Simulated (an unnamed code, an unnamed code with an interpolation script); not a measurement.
An input for the unnamed code (CaSnO3 (R-3)):

```yaml
crystal:
  lattice:
    - [2.7435189152, 1.5839713842, 5.0955018022]
    - [-2.7435189152, 1.5839713842, 5.0955018022]
    - [0.0, -3.1679427685, 5.0955018022]
  atoms:
    - { symbol: Ca, position: [0.6381912093, 0.6381912093, 0.6381912093] }
    - { symbol: Ca, position: [0.3618087907, 0.3618087907, 0.3618087907] }
    - { symbol: Sn, position: [0.8458501568, 0.8458501568, 0.8458501568] }
    - { symbol: Sn, position: [0.1541498432, 0.1541498432, 0.1541498432] }
    - { symbol: O, position: [0.7911651827, 0.0356002882, 0.4445919587] }
    - { symbol: O, position: [0.0356002882, 0.4445919587, 0.7911651827] }
    - { symbol: O, position: [0.4445919587, 0.7911651827, 0.0356002882] }
    - { symbol: O, position: [0.2088348173, 0.9643997118, 0.5554080413] }
    - { symbol: O, position: [0.9643997118, 0.5554080413, 0.2088348173] }
    - { symbol: O, position: [0.5554080413, 0.2088348173, 0.9643997118] }
kpoints:
  mp_grid: { grid: [4, 4, 4] }
hamiltonian:
  xc: lda
  pseudopotentials: { kind: paw, paw: { folder: soft_1 }, xc_functional: pbe }
scf:
  occupations: { method: fixed }
gw:
  n_empty_bands: 257
  ecut_chi: 90
  qp_bands: [v18, c2]
  screening: { model: contour_deformation }
```

```sh
dft run input.yaml --threads 3 --pin off --max-ram 92160MiB --backend cuda --events-out ev --progress --plain --runs-dir out --devices 1 --max-vram 13GiB
```

Question: How long will it take on 1 × NVIDIA H100 80GB HBM3 (shared by 6 runs) with 3 threads of AMD EPYC 7R13 (Zen 3), shared host, and how much memory?

It took 70 s; on shared hardware allow 35 s to 2.3 min. Peak host memory was 1.4 GiB. The sizes that set the cost: 2579 plane waves a state, 14 irreducible k points, 299 bands summed, 277 plane waves in the screening and 9 SCF cycles.

The screening grows as filled bands × empty bands × pairs of k points, times the square of the screening basis for the matrix.

[Paths, hosts, dates, memory and timing lines, banners, echoed tables and standing remarks are left out of the program output.]

[Logs are printed without paths, hosts, clocks, repeated set-up lines and the standing remarks that a program may print on its own settings, such as how far it seeks lower states.]

[Runs of the session that timed out or met a known fault of the program may be left out.]

[Hosts, paths, dates, database ids (printed as entryN), source tags and the programs' standing remarks are cut or masked in the printed files.]
